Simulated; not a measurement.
# Formation energy and levels of the interstitial F_i (void) in GaN (P6_3mc)

Charge states of F_i (void) in GaN (P6_3mc), set against the band edges. Model: a cell of 72 host atoms with 1 F put in.

Program: an electronic-structure code. Level of theory: place-levels on r2SCAN runs: charge-transition levels and formation energies with image-charge correction and potential alignment at the atomic sites; PAW set soft_1. Results are calculated unless marked as measured.

Experimental background.

“On the origin of Blue Luminescence in Mg doped GaN” (2017, arxiv:1708.04036) quotes from earlier work for GaN, wurtzite (literature experimental value, sample not described, 2 K): band gap (band gap at 2 K) 3.51 eV [Literature value quoted for comparison without method or sample details; may be an …].

Report form: the programs' logs are mostly left out.

## Step 1: Starting point

The cell holds 73 atoms: 36 Ga, 36 N and 1 F. Its edges and angles: a = 9.550 Å, b = 9.550 Å, c = 10.368 Å, α = 90.0°, β = 90.0°, γ = 120.0°. It derives from GaN (space group P6_3mc). Nearest the centre at fractional (0.667, 0.667, 0.094): F73 at 0.00 Å, N68 at 2.08 Å, Ga70 at 2.08 Å, N60 at 2.08 Å, Ga62 at 2.08 Å, N36 at 2.08 Å, Ga38 at 2.08 Å, N71 at 2.45 Å.

As a file:

Known beforehand: the electronic dielectric constant, (5.83, 5.83, 6.02), and the static one, (10.10, 10.10, 11.19), computed on the host (DFPT, PBEsol, on the r2SCAN cell), and a cell off the functional's own equilibrium shifts the ionic part.

The cell's shortest repeat is 9.5 Å.

## Step 2: Charge states

Levels follow from differences of total energies between charge states, each relaxed by itself.

Random displacements of about 0.05 Å break the site symmetry at the start, so that the relaxation can reach a distorted minimum if there is one. Forces are taken at one point at (¼, ¼, ¼). The cell holds 1 electron more than the neutral one, with a uniform background that keeps it neutral on the whole.

The sampling was tested on the host first: at the k-points planned (1x1x1 shifted 0.25 0.25 0.25) its energy lies -0.023 eV an atom from the dense-mesh value, a large miss, so this sampling is coarse for the host.

One of the inputs; charge, spin and start change from state to state.

Contents of qm1.relax/input.yaml:

```yaml
crystal:
  lattice:
    - [3.18327254, 0.0, 0.0]
    - [-1.59163627, 2.75679489, 0.0]
    - [0.0, 0.0, 5.18383161]
  atoms:
    - { symbol: Ga, position: [0.66666667, 0.33333333, 0.49910624] }
    - { symbol: Ga, position: [0.33333333, 0.66666667, 0.99910624] }
    - { symbol: "N", position: [0.66666667, 0.33333333, 0.87589376] }
    - { symbol: "N", position: [0.33333333, 0.66666667, 0.37589376] }
  supercell: [3, 3, 2]
  defects:
    - { interstitial: { symbol: F, position: [0.666667, 0.666667, 0.09375] } }
total_charge: -1
basis:
  ecutwfc: 500
  xc_grid: 2
hamiltonian:
  xc: r2scan
  pseudopotentials: { kind: paw, paw: { folder: soft_1 } }
kpoints:
  mp_grid: { grid: [1, 1, 1], shift: [0.25, 0.25, 0.25] }
scf:
  occupations: { method: fixed }
  max_iter: 100
output:
  forces: true
  charged_corrections: { epsilon: [5.83, 5.83, 6.02], static_epsilon: [10.1, 10.1, 11.19] }
relax:
  f_tol: 0.02
  max_steps: 80
  random_displacement: { amplitude: 0.05, seed: 962 }
checkpoint:
  write: "../qm1.relax.run"
  compress: false
  write_wavefunctions: true
  write_every: 100000
```

The run is started by

```
> dft run input.yaml --threads 4 --pin off --max-ram 15073MiB --backend cpu --events-out ev --progress --plain --runs-dir out
```

Defect states can disperse in a cell of this size, so the energy is taken again at a 2×2×2 shifted mesh, on the relaxed structure.

The run of this state that the levels use, under r2SCAN:

Contents of qm1.point/input.yaml:

```yaml
crystal:
  checkpoint: "../qm1.relax.run"
  host: checkpoint
total_charge: -1
basis:
  ecutwfc: 500
  xc_grid: 2
hamiltonian:
  xc: r2scan
  pseudopotentials: { kind: paw, paw: { folder: soft_1 } }
kpoints:
  mp_grid: { grid: [2, 2, 2], shift: [0.5, 0.5, 0.5] }
scf:
  occupations: { method: fermi_dirac, width: 0.01 }
  max_iter: 100
output:
  forces: true
  eigenvalues: true
  charged_corrections:
    epsilon: [5.83, 5.83, 6.02]
    static_epsilon: [10.1, 10.1, 11.19]
    defect_position: [0.666667, 0.666667, 0.09375]
  eigenstates: { localisation: true }
  populations: true
  band_densities: [{ bands: [v1, v1] }, { bands: [c1, c1] }]
  write_density: true
  write_potential: true
  volumetric_format: npy
checkpoint:
  read: "../qm1.relax.run"
  write: "../qm1.point.run"
  compress: false
  write_wavefunctions: false
  write_every: 100000
```

Relaxations under r2SCAN at one point at (¼, ¼, ¼); times on 4 threads of Intel Xeon Platinum 8559C (Emerald Rapids), shared host:

| charge | moment (μB) | occupations | outcome | steps | largest displacement against the far atoms (Å) | time |
| --- | --- | --- | --- | --- | --- | --- |
| −1 | 0 | fixed | converged | 5 | 0.21 | 2 min |
| 0 | 1 | fixed | converged | 6 | 0.22 | 5.2 min |

Single points under r2SCAN at a 2×2×2 shifted mesh; times on 4 threads of Intel Xeon Platinum 8559C (Emerald Rapids), shared host:

| charge | moment (μB) | occupations | outcome | time |
| --- | --- | --- | --- | --- |
| −1 | 0 | fermi-dirac | converged | 1.7 min |
| 0 | 1 | fermi-dirac | converged | 4.2 min |

Distances (Å) from F73 to the nearest atoms after relaxation with r2SCAN:

| charge | moment (μB) | 1. | 2. | 3. | 4. | 5. | 6. |
| --- | --- | --- | --- | --- | --- | --- | --- |
| −1 | 0 | Ga 1.97 | Ga 1.97 | Ga 1.97 | N 2.31 | N 2.31 | N 2.31 |
| 0 | 1 | Ga 1.97 | Ga 1.97 | Ga 1.98 | N 2.30 | N 2.31 | N 2.31 |

## Step 3: place-levels, r2SCAN

A charged cell interacts with its images and the background, and its potential has another zero than the host's. place-levels removes the first by a point-charge model, screened by the static dielectric constant since the ions have relaxed around the charge, and the second by comparing potentials at atoms far from the defect.

The host is a run of the defect-free crystal in the same cutoffs, grids and k-points, so that basis and sampling errors cancel in part in the differences. The host is run in a cell of 4 atoms on a matching mesh. Its band edges are searched through the zone by a band path, so the gap is smaller than, or equal to, that on the mesh. Chemical potentials are energies per atom of F (F2 molecule), run with the same functional and cutoff.

Contents of levels.point.yaml:

```yaml
host:
  run: host.point.run
states: [qm1.point.run, q0_M1.point.run]
geometry_from:
  qm1.point.run: qm1.relax.run
  q0_M1.point.run: q0_M1.relax.run
  host.point.run: host.relax.run
chemical_potentials:
  F:
    energy: -806.862156
    dataset: "<sha256 of the dataset>"
epsilon: [5.83, 5.83, 6.02]
static_epsilon: [10.1, 10.1, 11.19]
vertical:
  - { from: qm1.point.run, to: qm1.point_neutral.run }
```

The run is started by

```
> dft place-levels levels.point.yaml -- --threads 4 --pin off --max-ram 15073MiB
```

The job ended after 0.23 s (4 threads of Intel Xeon Platinum 8559C (Emerald Rapids), shared host).

Levels between the charges placed, in eV above the valence top:

|  | gap (eV) | (0/−1) |
| --- | --- | --- |
| r2SCAN | 2.35 | 0.06 |

Corrections by state:

| charge | moment (μB) | image terms and alignment (eV) | band filling (eV) | ε used | over the lowest of its charge, as the program ranks them, band filling apart (eV) |
| --- | --- | --- | --- | --- | --- |
| 0 | 1.0 | 0.000 | - | - | 0.000 |
| −1 | 0.0 | 0.099 | - | principal values (10.10, 10.10, 11.19) | 0.000 |

The charged structures listed were also run neutral, and place-levels reads from each pair, by the potential or the spins, how wide the charge is by which they differ; that can be the carrier of either run.

| charge | rms radius (Å) | spread where it is widest against the cell (Å) | wide from (Å) | reading |
| --- | --- | --- | --- | --- |
| −1 | 5.7 | 3.29 | 1.43 | wide |

The neutral runs of these pairs need not share the spin of the lowest neutral state, and very wide values only mean spread over the cell.

From the program's caveats on the states, each cut to its opening words:

- charge 0 (1 μB): its displacements don't fall off away from the defect: farther atoms stand 0.02 Å off the host's places
- charge 0 (1 μB): its moments are held at its close (magnetization.spin_locking), by a field of 0.025 eV a Bohr magneton, and its energy and levels are of the state that this [...]
- charge 0 (1 μB): flagged: stability check not made
- charge −1: how wide its charge is, is not read beside other atoms or cores, and a band state would take no correction
- charge −1: its displacements don't fall off away from the defect: farther atoms stand 0.021 Å off the host's places

Chemical potentials of the elements' reference phases, run alike. Formation energy by charge state (elemental references; gap 2.35 eV):

| charge | at valence top (eV) | at conduction bottom (eV) | correction included (eV) |
| --- | --- | --- | --- |
| 0 | 1.29 | 1.29 | 0.00 |
| −1 | 1.35 | -1.00 | 0.10 |

| Fermi level (eV) | lowest formation energy (eV) |
| --- | --- |
| 0.00 | 1.29 |
| 0.21 | 1.14 |
| 0.43 | 0.93 |
| 0.64 | 0.71 |
| 0.85 | 0.50 |
| 1.07 | 0.29 |
| 1.28 | 0.07 |
| 1.50 | -0.14 |
| 1.71 | -0.36 |
| 1.92 | -0.57 |
| 2.14 | -0.78 |
| 2.35 | -1.00 |

## Step 4: The same at the relaxations' own k-points

The relaxations' own energies give the levels at their sampling, for comparison.

Contents of levels.relax_mesh.yaml:

```yaml
host:
  run: host.relax.run
states: [qm1.relax.run, q0_M1.relax.run]
chemical_potentials:
  F:
    energy: -806.862156
    dataset: "<sha256 of the dataset>"
```

The run is started by

```
> dft place-levels levels.relax_mesh.yaml -- --threads 4 --pin off --max-ram 15073MiB
```

Wall time 0.09 s (4 threads).

Levels between neighbouring charges, in eV above the valence top:

|  | gap (eV) | (0/−1) |
| --- | --- | --- |
| one point at (¼, ¼, ¼) | 2.36 | -0.02 |
| a 2×2×2 shifted mesh | 2.35 | 0.06 |

Going from one point at (¼, ¼, ¼) to a 2×2×2 shifted mesh moves formation energies against the elements by up to 0.15 eV; band-filling terms, which differ between samplings, are in these energies.

## Step 5: Results

```yaml
gap_of_the_host: 2.35 eV (r2SCAN)
level_0_minus_1: 0.06 eV above the valence top
lowest_of_the_charges_placed_just_above_the_valence_top_0p02_ev: 0
lowest_of_the_charges_placed_just_below_the_conduction_bottom_0p02_ev: −1
lowest_formation_energy_at_mid_gap_of_the_charges_run_elemental_references: 0.18 eV
```

Of the charges placed (−1 and 0), the lowest changes at 0.06 eV (0/−1) above the valence top, in a gap of 2.35 eV. (0/−1) lies nearer to a band edge than the share of the finite-size correction in it (0.10 eV), and that correction holds for a localised charge alone. (0/−1) lies 0.06 eV from a band edge, less than the doubt on such levels. Charges above 0 and below −1 were not placed, so these runs say nothing of levels that involve them. States placed: 0 at 1 μB; −1 at 0 μB. Other spin states or structures, where not listed, weren't placed. F is taken at its element; compounds, which aren't counted here, bound the chemical potentials and would shift these formation energies. Going from one point at (¼, ¼, ¼) to a 2×2×2 shifted mesh moves formation energies against the elements by up to 0.15 eV; band-filling terms, which differ between samplings, are in these energies. Keep in mind: r2SCAN makes the gap too small and tends to spread out bound carriers; where a gas molecule sets a chemical potential or the host's formation energy, its binding is uncorrected; force components of up to 0.21 eV/Å remain in a run at the final settings.

Calculation against experiment:

```
                             quantity  measured           r2SCAN
band gap (least gap of the host) (eV)      3.51  2.35 (-1.16 eV)
```

Measured values from arxiv:1708.04036 (2017).

Verdict: The band gap is off by -1.16 eV: a clear miss. Local and semilocal functionals usually give gaps below the measured ones. Zero-point and thermal motion shift the measured gap.

[Logs are printed without paths, hosts, clocks, repeated set-up lines and the standing remarks that a program may print on its own settings, such as how far it seeks lower states.]

[Hosts, paths, dates, database ids (printed as entryN), source tags and the programs' standing remarks are cut or masked in the printed files.]

[Where a table of states has a column of steps, it counts the stored structures, which are thinned; the runs took as many ionic steps or more.]

[A defect's name tells the site on which it was built; relaxed atoms can leave that site.]

[For some hosts the program warned that the k-mesh of the response run may be too coarse for force constants and the static dielectric constant; such warnings are not shown here.]
